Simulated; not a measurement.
## GaN (P6_3mc): Lu_Ga, q = +1

Aim: the structure, spin and electronic states of Lu_Ga in GaN (P6_3mc) with charge +1. The model is a cell of 72 host atoms with 1 Ga taken out and 1 Lu put in.

Method: plane-wave PAW DFT, r2SCAN; relaxation and single points of a defect supercell at fixed charge in a uniform background.

## 1. Starting point

The cell holds 72 atoms: 35 Ga, 36 N and 1 Lu. Its edges and angles: a = 9.550 Å, b = 9.550 Å, c = 10.368 Å, α = 90.0°, β = 90.0°, γ = 120.0°. It derives from GaN (space group P6_3mc). Nearest the centre at fractional (0.444, 0.556, 0.500): Lu34 at 0.00 Å, N11 at 1.95 Å, N43 at 1.95 Å, N35 at 1.95 Å, N40 at 1.95 Å, Ga9 at 3.18 Å, Ga13 at 3.18 Å, Ga41 at 3.18 Å. The cell carries charge +1.

Coordinates:

```xyz
72
Lattice="9.5498 0.0000 0.0000 -4.7749 8.2704 0.0000 0.0000 0.0000 10.3677" Properties=species:S:1:pos:R:3 pbc="T T T"
Ga    1.5916    0.9189    2.5873
Ga    0.0000    1.8379    5.1792
N     1.5916    0.9189    4.5405
N     0.0000    1.8379    1.9486
Ga    1.5916    0.9189    7.7711
Ga    0.0000    1.8379   10.3630
N     1.5916    0.9189    9.7243
N     0.0000    1.8379    7.1324
Ga    0.0000    3.6757    2.5873
Ga   -1.5916    4.5947    5.1792
N     0.0000    3.6757    4.5405
N    -1.5916    4.5947    1.9486
Ga    0.0000    3.6757    7.7711
Ga   -1.5916    4.5947   10.3630
N     0.0000    3.6757    9.7243
N    -1.5916    4.5947    7.1324
Ga   -1.5916    6.4325    2.5873
Ga   -3.1833    7.3515    5.1792
N    -1.5916    6.4325    4.5405
N    -3.1833    7.3515    1.9486
Ga   -1.5916    6.4325    7.7711
Ga   -3.1833    7.3515   10.3630
N    -1.5916    6.4325    9.7243
N    -3.1833    7.3515    7.1324
Ga    4.7749    0.9189    2.5873
Ga    3.1833    1.8379    5.1792
N     4.7749    0.9189    4.5405
N     3.1833    1.8379    1.9486
Ga    4.7749    0.9189    7.7711
Ga    3.1833    1.8379   10.3630
N     4.7749    0.9189    9.7243
N     3.1833    1.8379    7.1324
Ga    3.1833    3.6757    2.5873
Lu    1.5916    4.5947    5.1792
N     3.1833    3.6757    4.5405
N     1.5916    4.5947    1.9486
Ga    3.1833    3.6757    7.7711
Ga    1.5916    4.5947   10.3630
N     3.1833    3.6757    9.7243
N     1.5916    4.5947    7.1324
Ga    1.5916    6.4325    2.5873
Ga    0.0000    7.3515    5.1792
N     1.5916    6.4325    4.5405
N     0.0000    7.3515    1.9486
Ga    1.5916    6.4325    7.7711
Ga    0.0000    7.3515   10.3630
N     1.5916    6.4325    9.7243
N     0.0000    7.3515    7.1324
Ga    7.9582    0.9189    2.5873
Ga    6.3665    1.8379    5.1792
N     7.9582    0.9189    4.5405
N     6.3665    1.8379    1.9486
Ga    7.9582    0.9189    7.7711
Ga    6.3665    1.8379   10.3630
N     7.9582    0.9189    9.7243
N     6.3665    1.8379    7.1324
Ga    6.3665    3.6757    2.5873
Ga    4.7749    4.5947    5.1792
N     6.3665    3.6757    4.5405
N     4.7749    4.5947    1.9486
Ga    6.3665    3.6757    7.7711
Ga    4.7749    4.5947   10.3630
N     6.3665    3.6757    9.7243
N     4.7749    4.5947    7.1324
Ga    4.7749    6.4325    2.5873
Ga    3.1833    7.3515    5.1792
N     4.7749    6.4325    4.5405
N     3.1833    7.3515    1.9486
Ga    4.7749    6.4325    7.7711
Ga    3.1833    7.3515   10.3630
N     4.7749    6.4325    9.7243
N     3.1833    7.3515    7.1324
```

Screening for the image-charge correction: ε∞ = (5.83, 5.83, 6.02), ε0 = (10.10, 10.10, 11.19), computed on the host (DFPT, PBEsol, on the r2SCAN cell), and a cell off the functional's own equilibrium shifts the ionic part.

The cell's shortest repeat is 9.5 Å.

Spin is on, and the cell's moment is fixed at 1 μB.

## 2. Geometry, r2SCAN

Random displacements of about 0.05 Å break the site symmetry at the start, so that the relaxation can reach a distorted minimum if there is one. Forces are taken at one point at (¼, ¼, ¼). The cell holds 1 electron fewer than the neutral one, with a uniform background that keeps it neutral on the whole. The electron count is odd, so at least one spin is unpaired; this run locks the moment at 1 μB.

The input, qp1_M1.relax/input.yaml:

```yaml
crystal:
  lattice:
    - [9.54981763, 0.0, 0.0]
    - [-4.77490882, 8.27038467, 0.0]
    - [0.0, 0.0, 10.36766323]
  atoms:
    - { symbol: Ga, position: [0.22222222, 0.11111111, 0.24955312] }
    - { symbol: Ga, position: [0.11111111, 0.22222222, 0.49955312] }
    - { symbol: "N", position: [0.22222222, 0.11111111, 0.43794688] }
    - { symbol: "N", position: [0.11111111, 0.22222222, 0.18794688] }
    - { symbol: Ga, position: [0.22222222, 0.11111111, 0.74955312] }
    - { symbol: Ga, position: [0.11111111, 0.22222222, 0.99955312] }
    - { symbol: "N", position: [0.22222222, 0.11111111, 0.93794688] }
    - { symbol: "N", position: [0.11111111, 0.22222222, 0.68794688] }
    - { symbol: Ga, position: [0.22222222, 0.44444444, 0.24955312] }
    - { symbol: Ga, position: [0.11111111, 0.55555556, 0.49955312] }
    - { symbol: "N", position: [0.22222222, 0.44444444, 0.43794688] }
    - { symbol: "N", position: [0.11111111, 0.55555556, 0.18794688] }
    - { symbol: Ga, position: [0.22222222, 0.44444444, 0.74955312] }
    - { symbol: Ga, position: [0.11111111, 0.55555556, 0.99955312] }
    - { symbol: "N", position: [0.22222222, 0.44444444, 0.93794688] }
    - { symbol: "N", position: [0.11111111, 0.55555556, 0.68794688] }
    - { symbol: Ga, position: [0.22222222, 0.77777778, 0.24955312] }
    - { symbol: Ga, position: [0.11111111, 0.88888889, 0.49955312] }
    - { symbol: "N", position: [0.22222222, 0.77777778, 0.43794688] }
    - { symbol: "N", position: [0.11111111, 0.88888889, 0.18794688] }
    - { symbol: Ga, position: [0.22222222, 0.77777778, 0.74955312] }
    - { symbol: Ga, position: [0.11111111, 0.88888889, 0.99955312] }
    - { symbol: "N", position: [0.22222222, 0.77777778, 0.93794688] }
    - { symbol: "N", position: [0.11111111, 0.88888889, 0.68794688] }
    - { symbol: Ga, position: [0.55555556, 0.11111111, 0.24955312] }
    - { symbol: Ga, position: [0.44444444, 0.22222222, 0.49955312] }
    - { symbol: "N", position: [0.55555556, 0.11111111, 0.43794688] }
    - { symbol: "N", position: [0.44444444, 0.22222222, 0.18794688] }
    - { symbol: Ga, position: [0.55555556, 0.11111111, 0.74955312] }
    - { symbol: Ga, position: [0.44444444, 0.22222222, 0.99955312] }
    - { symbol: "N", position: [0.55555556, 0.11111111, 0.93794688] }
    - { symbol: "N", position: [0.44444444, 0.22222222, 0.68794688] }
    - { symbol: Ga, position: [0.55555556, 0.44444444, 0.24955312] }
    - { symbol: Lu, position: [0.44444444, 0.55555556, 0.49955312] }
    - { symbol: "N", position: [0.55555556, 0.44444444, 0.43794688] }
    - { symbol: "N", position: [0.44444444, 0.55555556, 0.18794688] }
    - { symbol: Ga, position: [0.55555556, 0.44444444, 0.74955312] }
    - { symbol: Ga, position: [0.44444444, 0.55555556, 0.99955312] }
    - { symbol: "N", position: [0.55555556, 0.44444444, 0.93794688] }
    - { symbol: "N", position: [0.44444444, 0.55555556, 0.68794688] }
    - { symbol: Ga, position: [0.55555556, 0.77777778, 0.24955312] }
    - { symbol: Ga, position: [0.44444444, 0.88888889, 0.49955312] }
    - { symbol: "N", position: [0.55555556, 0.77777778, 0.43794688] }
    - { symbol: "N", position: [0.44444444, 0.88888889, 0.18794688] }
    - { symbol: Ga, position: [0.55555556, 0.77777778, 0.74955312] }
    - { symbol: Ga, position: [0.44444444, 0.88888889, 0.99955312] }
    - { symbol: "N", position: [0.55555556, 0.77777778, 0.93794688] }
    - { symbol: "N", position: [0.44444444, 0.88888889, 0.68794688] }
    - { symbol: Ga, position: [0.88888889, 0.11111111, 0.24955312] }
    - { symbol: Ga, position: [0.77777778, 0.22222222, 0.49955312] }
    - { symbol: "N", position: [0.88888889, 0.11111111, 0.43794688] }
    - { symbol: "N", position: [0.77777778, 0.22222222, 0.18794688] }
    - { symbol: Ga, position: [0.88888889, 0.11111111, 0.74955312] }
    - { symbol: Ga, position: [0.77777778, 0.22222222, 0.99955312] }
    - { symbol: "N", position: [0.88888889, 0.11111111, 0.93794688] }
    - { symbol: "N", position: [0.77777778, 0.22222222, 0.68794688] }
    - { symbol: Ga, position: [0.88888889, 0.44444444, 0.24955312] }
    - { symbol: Ga, position: [0.77777778, 0.55555556, 0.49955312] }
    - { symbol: "N", position: [0.88888889, 0.44444444, 0.43794688] }
    - { symbol: "N", position: [0.77777778, 0.55555556, 0.18794688] }
    - { symbol: Ga, position: [0.88888889, 0.44444444, 0.74955312] }
    - { symbol: Ga, position: [0.77777778, 0.55555556, 0.99955312] }
    - { symbol: "N", position: [0.88888889, 0.44444444, 0.93794688] }
    - { symbol: "N", position: [0.77777778, 0.55555556, 0.68794688] }
    - { symbol: Ga, position: [0.88888889, 0.77777778, 0.24955312] }
    - { symbol: Ga, position: [0.77777778, 0.88888889, 0.49955312] }
    - { symbol: "N", position: [0.88888889, 0.77777778, 0.43794688] }
    - { symbol: "N", position: [0.77777778, 0.88888889, 0.18794688] }
    - { symbol: Ga, position: [0.88888889, 0.77777778, 0.74955312] }
    - { symbol: Ga, position: [0.77777778, 0.88888889, 0.99955312] }
    - { symbol: "N", position: [0.88888889, 0.77777778, 0.93794688] }
    - { symbol: "N", position: [0.77777778, 0.88888889, 0.68794688] }
  host:
    repeats: [3, 3, 2]
    atoms:
      - { symbol: Ga, position: [0.66666667, 0.33333333, 0.49910624] }
      - { symbol: Ga, position: [0.33333333, 0.66666667, 0.99910624] }
      - { symbol: "N", position: [0.66666667, 0.33333333, 0.87589376] }
      - { symbol: "N", position: [0.33333333, 0.66666667, 0.37589376] }
total_charge: 1
basis:
  ecutwfc: 500
  xc_grid: 2
hamiltonian:
  xc: r2scan
  pseudopotentials: { kind: paw, paw: { folder: soft_1 } }
kpoints:
  mp_grid: { grid: [1, 1, 1], shift: [0.25, 0.25, 0.25] }
magnetization:
  spin_polarized: true
  initial_magnetization: 1
  spin_locking: { lock_magnetization: hard }
scf:
  occupations: { method: fixed }
  max_iter: 60
output:
  forces: true
  charged_corrections:
    epsilon: [5.83, 5.83, 6.02]
    static_epsilon: [10.1, 10.1, 11.19]
    defect_position: [0.444444, 0.555556, 0.499553]
relax:
  f_tol: 0.02
  max_steps: 80
  random_displacement: { amplitude: 0.05, seed: 1549 }
checkpoint:
  write: "../qp1_M1.relax.run"
  compress: false
  write_wavefunctions: true
  write_every: 100000
```

Command:

```
dft run input.yaml --threads 4 --pin off --max-ram 15073MiB --backend cpu --events-out ev --progress --plain --runs-dir out
```

Numbers of over 12 decimals in the logs are rounded to 6 here.

Output:

```text
[... repeated set-up lines and file paths are left out, and long positions are rounded to six places ...]
Warning: This run holds its total moment fixed (magnetization.spin_locking.lock_magnetization: hard) and mixes its density by anderson or broyden (scf.mixing.algorithm, typed or taken by auto). [...]
Engine: dft, aarch64-unknown-linux-gnu
Pseudopotentials: kind: paw
Pseudopotential: Ga, paw, valence charge 13, recommended cutoff 500 eV (meta_gga), soft_1/Ga.paw
Pseudopotential: N, paw, valence charge 5, recommended cutoff 500 eV (meta_gga), soft_1/N.paw
Pseudopotential: Lu, paw, valence charge 25, recommended cutoff 500 eV (meta_gga), soft_1/Lu.paw
Functional definition: r2SCAN
  parameter k0 = 0.174
  parameter k1 = 0.065
  parameter a1 = 4.9479
  exchange = r2scan_x(k0 = k0, k1 = k1, a1 = a1)
  correlation = r2scan_c
Crystal: 72 atoms, lattice volume = 818.845 Å³
Basis set: ecut = 500 eV, 20899 PW (Γ), exchange–correlation on 144×144×160 points (8 copies of the dense FFT grid, shifted against one another)
Bands: 402, of which v1, the nominal top of the filled ones, is band 330 counted from 1 (329 counted from 0)
Symmetry: 1 space group operations
k-points: 1
Non-local potential: Ga, projectors of the file, l = 0: 2, l = 1: 2, l = 2: 3, l = 3: 1
Non-local potential: N, projectors of the file, l = 0: 2, l = 1: 2, l = 2: 1
Non-local potential: Lu, projectors of the file, l = 0: 3, l = 1: 2, l = 2: 2, l = 3: 3
PAW form: soft (Blöchl's): semilocal exchange-correlation on the pseudo side does not see the compensation charge
PAW frozen core: Ga, regenerated for the run's functional (the file was generated under x = pbe(κ = 0.804, μ = 0.219515), c = pbe(β = 0.066725))
PAW frozen core: N, regenerated for the run's functional (the file was generated under x = pbe(κ = 0.804, μ = 0.219515), c = pbe(β = 0.066725))
PAW frozen core: Lu, regenerated for the run's functional (the file was generated under x = pbe(κ = 0.804, μ = 0.219515), c = pbe(β = 0.066725))
PAW one-centre angular grid: Ga, 590 points (default); XC on 160 Gauss nodes
PAW one-centre angular grid: N, 302 points (default); XC on 160 Gauss nodes
PAW one-centre angular grid: Lu, 974 points (default); XC on 160 Gauss nodes
Initial density: superposition of atomic densities (chi_scale 0.1, normalization cell, long waves kept (reshape's long-wave potential 0.31 eV rms))
Starting moments: Σ|m| = 1 μB on 72 of 72 sites
Initial wavefunctions: pseudopotential atomic-orbital guess
Functional: x = r2scan, c = r2scan; τ floored in thin density (d = 2e-4 eV/Å³)
SCF iter   1: F=—  HF=-161339.942523 eV  |F-HF|=—  |Δ(HF+E_count)|=         —  Δρ=6.06e-2 (↑6.00e-2 ↓6.06e-2)  dr2=1.15e2  dr2_τ=2.67e0  dr2_m=4.48e-2  M=1.000 μB ∫|m|=1.047 μB  β_m=1.20  ethr=3.10e-3  ⟨swp⟩=5.0  Hψ=2804  notcnv=0  defer=130
preconditioner: auto → Resta (q_TF=auto, 2.631 Å⁻¹)  ε∞=4.5  [insulator: Δε(μ)=0.137 eV  Ē_g=17.742 eV  n_scr=236 (ndim 8)  ℏωp=33.3 eV  f_vac=0.000  ε∞_Penn≈4.5]
spin=Collinear: Resta preconditioning applied to the charge; magnetization (m = ρ↑ − ρ↓) channel mixes plain (no charge-response kernel on spin).
SCF iter   2: F=—  HF=-161320.055425 eV  |F-HF|=—  |Δ(HF+E_count)|=    1.99e1  Δρ=3.88e-2 (↑3.88e-2 ↓3.83e-2)  dr2=4.44e1  dr2_τ=1.38e-1  dr2_m=1.98e-3  M=1.000 μB ∫|m|=1.217 μB  β_m=1.20  ethr=3.10e-3  ⟨swp⟩=4.0  Hψ=1569  notcnv=0  defer=136  κ⁻¹=1.0e0(r=1)
SCF iter   3: F=—  HF=-161313.821218 eV  |F-HF|=—  |Δ(HF+E_count)|=    6.23e0  Δρ=1.66e-2 (↑1.61e-2 ↓1.66e-2)  dr2=6.07e0  dr2_τ=4.00e-2  dr2_m=5.66e-3  M=1.000 μB ∫|m|=1.300 μB  β_m=1.20  ethr=3.10e-3  ⟨swp⟩=4.5  Hψ=2244  notcnv=0  defer=137  κ⁻¹=7.6e-2(r=2)
SCF iter   4: F=—  HF=-161313.316769 eV  |F-HF|=—  |Δ(HF+E_count)|=   5.04e-1  Δρ=9.39e-3 (↑9.39e-3 ↓9.30e-3)  dr2=1.73e0  dr2_τ=1.74e-2  dr2_m=1.34e-3  M=1.000 μB ∫|m|=1.253 μB  β_m=1.20  ethr=9.21e-4  ⟨swp⟩=3.5  Hψ=1563  notcnv=0  defer=140  κ⁻¹=1.1e-2(r=3)
SCF iter   5: F=—  HF=-161313.389534 eV  |F-HF|=—  |Δ(HF+E_count)|=   7.28e-2  Δρ=7.77e-3 (↑3.08e-3 ↓7.77e-3)  dr2=1.04e0  dr2_τ=3.84e-3  dr2_m=5.87e-2  M=1.000 μB ∫|m|=1.260 μB  β_m=1.20  ethr=2.63e-4  ⟨swp⟩=3.5  Hψ=1341  notcnv=0  defer=141  κ⁻¹=2.5e-3(r=4)
SCF iter   6: F=—  HF=-161313.383916 eV  |F-HF|=—  |Δ(HF+E_count)|=   5.62e-3  Δρ=6.97e-3 (↑3.03e-3 ↓6.97e-3)  dr2=8.79e-1  dr2_τ=3.39e-3  dr2_m=4.34e-2  M=1.000 μB ∫|m|=1.257 μB  β_m=1.20  ethr=1.58e-4  ⟨swp⟩=2.0  Hψ=883  notcnv=0  defer=141  κ⁻¹=3.7e-5(r=5)
SCF iter   7: F=—  HF=-161315.408476 eV  |F-HF|=—  |Δ(HF+E_count)|=    2.02e0  Δρ=4.24e-2 (↑5.44e-3 ↓4.24e-2)  dr2=1.80e1  dr2_τ=1.24e-2  dr2_m=2.64e0  M=1.000 μB ∫|m|=1.437 μB  β_m=1.20  ethr=1.33e-4  ⟨swp⟩=5.0  Hψ=1704  notcnv=0  defer=141  κ⁻¹=1.9e-5(r=6)
SCF iter   8: F=—  HF=-161315.970702 eV  |F-HF|=—  |Δ(HF+E_count)|=   5.62e-1  Δρ=4.38e-2 (↑6.75e-3 ↓4.38e-2)  dr2=1.99e1  dr2_τ=1.71e-2  dr2_m=2.66e0  M=1.000 μB ∫|m|=1.447 μB  β_m=1.20  ethr=1.33e-4  ⟨swp⟩=3.0  Hψ=1223  notcnv=0  defer=141  κ⁻¹=1.9e-5(r=7)
SCF iter   9: F=—  HF=-161315.968343 eV  |F-HF|=—  |Δ(HF+E_count)|=   2.36e-3  Δρ=4.37e-2 (↑6.80e-3 ↓4.37e-2)  dr2=1.99e1  dr2_τ=1.72e-2  dr2_m=2.64e0  M=1.000 μB ∫|m|=1.449 μB  β_m=1.20  ethr=1.33e-4  ⟨swp⟩=1.0  Hψ=672  notcnv=0  defer=136  κ⁻¹=1.9e-5(r=8)
[...]
relax step   7: F+E_penalty+E_count = -161316.33501074 eV  Δ(F+E_penalty+E_count) = -2.034e-4 eV  max|allowed force component| = 3.513e-3 eV/Å  Δτ_max = 0.0017 Å  (9 SCF iters, accepted)
NSCF: frozen V_eff on 1 k-points
the band table was solved once a step of the walk had ended and its energy, with any forces and stress, was formed, with the checks that follow a solve (3028 applications of the Hamiltonian). They found nothing against the state; [...]
iter 1 solved again at ethr=1.55e-12 eV; its pass at ethr=3.10e-3 eV (dr2=1.02e-8 eV) is discarded
SCF iter   1: F=—  HF=-161316.335011 eV  |F-HF|=—  |Δ(HF+E_count)|=         —  Δρ=7.70e-7 (↑7.45e-7 ↓7.70e-7)  dr2=1.01e-8  dr2_τ=8.88e-11  dr2_m=1.15e-10  M=1.000 μB ∫|m|=1.242 μB  β_m=1.20  ethr=1.55e-12  ⟨swp⟩=2.0  Hψ=2892  notcnv=0
SCF iter   2: F=-161316.335011 eV  HF=-161316.335011 eV  |F-HF|=9.28e-9  |Δ(HF+E_count)|=   9.02e-9  Δρ=5.48e-7 (↑5.48e-7 ↓5.48e-7)  dr2=5.26e-9  dr2_τ=4.29e-11  dr2_m=4.06e-12  M=1.000 μB ∫|m|=1.242 μB  ethr=1.53e-12  ⟨swp⟩=4.0  Hψ=2132  notcnv=0
SCF 8 converged in 2 iterations: F = -161316.335011 eV  dr2 = 5.26e-9
NSCF: frozen V_eff on 1 k-points
the band table was solved once a step of the walk had ended and its energy, with any forces and stress, was formed, with the checks that follow a solve (2326 applications of the Hamiltonian). They found nothing against the state; [...]
SCF converged after 2 iterations
Stability not checked: this state was not tested for a lower state beside it, because the mixer in use, unlike msr1, does not test its closes by its own steps (another_mixer; see scf.mixing.algorithm and scf.lower_state_search)
Magnetization: 1.0000 μB (330.0000 up, 329.0000 down)
Absolute magnetization: 1.2441 μB (∫|ρ↑−ρ↓|, with the PAW one-centre terms)
Spin contamination: 0.0013 ħ² per cell (⟨S²⟩ above its minimum at these occupations)
Per-site moments (μB) at R_I (Å): [(0.000644284, 0.800528), (0.00100579, 0.791810), (0.019318, 0.803490), [... 69 left out ...]
Free energy (F): -161316.335011 eV
Harris-Foulkes:  -161316.335011 eV  (|F-HF|=9.28e-9)
Internal energy: -161316.335011 eV  (E = F + TS)
E sigma→0 (E₀):  -161316.335011 eV
Fermi energy:    9.372800 (↑ 9.350539, ↓ 9.372800) eV
--- Per-component energies (eV) ---
  E_band       = -408.247915
  E_kinetic    = 8967.551207
  E_local      = -56551.256359  (includes V_loc(G=0)·N_el)
  E_nonlocal   = -1148.319950
  E_hartree    = 34430.569220
  E_xc         = -4317.067099
  E_vxc        = -5266.784278  (∫ρ·V_xc dr)
  E_paw        = -82506.666626  (= ΣΔE_a)
  E_vpaw       = -15558.439797  (= ΣTr[D̂ρ^β])
  E_aug_tail   = 0.000833  (compensation charges beyond the density's cutoff)
  E_vtau       = 287.862163  (kinetic-family band-sum trace: ∫τ·v_τ [+ j·A + Jᵃ·Aᵃ] dr)
  E_ewald      = -60167.897722
  E_core_change = -23.248515  (= ΣΔE_core)
  E_smearing   = -0.000000  (= −TS)
  E_closure    = 0.000000  (closes the sum)
  E_deformation_potential = 18.445114  (in the stress; not in F)
  Σ components = -161316.335011   (vs F -161316.335011, Δ=0.00e0)
--- Forces (eV/Å), atoms counted from 1 ---
  atom   1  Ga     0.00305783    -0.00248796     0.00002864
  atom   2  Ga    -0.00085990     0.00008898     0.00038802
  [... 6 atoms left out ...]
  atom   9  Ga     0.00349416    -0.00048250     0.00033597
  [... 1 atom left out ...]
  atom  11  N      0.00097987     0.00045604    -0.00037508
  [... 1 atom left out ...]
  atom  13  Ga     0.00068178    -0.00171173     0.00073483
  [... 19 atoms left out ...]
  atom  33  Ga     0.00009742     0.00003164     0.00059975
  atom  34  Lu    -0.00041447     0.00117583    -0.00202714
  atom  35  N     -0.00099598    -0.00021916    -0.00172427
  [... 4 atoms left out ...]
  atom  40  N     -0.00232776     0.00140408     0.00070419
  atom  41  Ga     0.00144761    -0.00248848     0.00104096
  [... 1 atom left out ...]
  atom  43  N      0.00022717     0.00050220     0.00008920
  [... 1 atom left out ...]
  atom  45  Ga     0.00089443     0.00062156     0.00089372
  [... 27 atoms left out ...]
  max |Σ_I F_I| component: 1.07e-2 eV/Å
--- Charged-cell corrections in eV (Makov–Payne, q = +1.000 e, ε = [10.100, 10.100, 11.190]) ---
  F (periodic)     = -161316.335011  (uncorrected; the corrections below are reported, never added to it)
  E_corr1          = +0.209877  (monopole, q²α_M/2ε̄L, of the cell on which ε is isotropic)
  F Makov-Payne    = -161316.125134  (F + E_corr1; no measured alignment; for a localised charge, not one spread in a band: unchecked)
  no potential alignment in this run, which stands beside a crystal: run the host's input off dft write-host-input, and read the two finished runs by dft place-levels (neither reads a slab, a wire or a sheet, whose cell leaves a vacuum)
--- Band table (eV) ---
  k-point 0 ↑: bands = ["-45.4782", "-15.8352", "-15.8321", "-15.7775", [... 394 left out ...] "18.8030", "18.8592", "18.9007", "18.9420"]
  k-point 0 ↓: bands = ["-45.4674", "-15.8181", "-15.8112", "-15.7709", [... 394 left out ...] "18.8285", "18.8856", "18.9220", "18.9612"]
--- Relaxed structure (7 steps of the walk, 6 accepted, 0 SCFs on fresh bases) ---
  F+E_penalty+E_count = -161316.33501074 eV   max|allowed force component| = 3.513e-3 eV/Å
  atoms:
    - { symbol: Ga, position: [0.221996, 0.110186, 0.249989] }
    - { symbol: Ga, position: [0.106687, 0.219840, 0.500294] }
    [... 6 atoms left out ...]
    - { symbol: Ga, position: [0.217151, 0.441193, 0.246504] }
    [... 1 atom left out ...]
    - { symbol: N, position: [0.200743, 0.434907, 0.431796] }
    [... 1 atom left out ...]
    - { symbol: Ga, position: [0.221062, 0.443538, 0.754403] }
    [... 19 atoms left out ...]
    - { symbol: Ga, position: [0.559135, 0.440846, 0.246020] }
    - { symbol: Lu, position: [0.445061, 0.554746, 0.495646] }
    - { symbol: N, position: [0.567091, 0.432366, 0.431543] }
    [... 4 atoms left out ...]
    - { symbol: N, position: [0.444912, 0.555270, 0.702392] }
    - { symbol: Ga, position: [0.558744, 0.783011, 0.246627] }
    [... 1 atom left out ...]
    - { symbol: N, position: [0.564960, 0.799231, 0.432039] }
    [... 1 atom left out ...]
    - { symbol: Ga, position: [0.556458, 0.778953, 0.754457] }
    [... 27 atoms left out ...]
```

Run time: 16 min. Hardware: 4 threads of Arm Neoverse V1, shared host; peak memory 5 GiB; 63 min of CPU time.

(Continued in part 2 of 2.)

[Logs are printed without paths, hosts, clocks, repeated set-up lines and the standing remarks that a program may print on its own settings, such as how far it seeks lower states.]

[Hosts, paths, dates, database ids (printed as entryN), source tags and the programs' standing remarks are cut or masked in the printed files.]

[A defect's name tells the site on which it was built; relaxed atoms can leave that site.]

[For some hosts the program warned that the k-mesh of the response run may be too coarse for force constants and the static dielectric constant; such warnings are not shown here.]
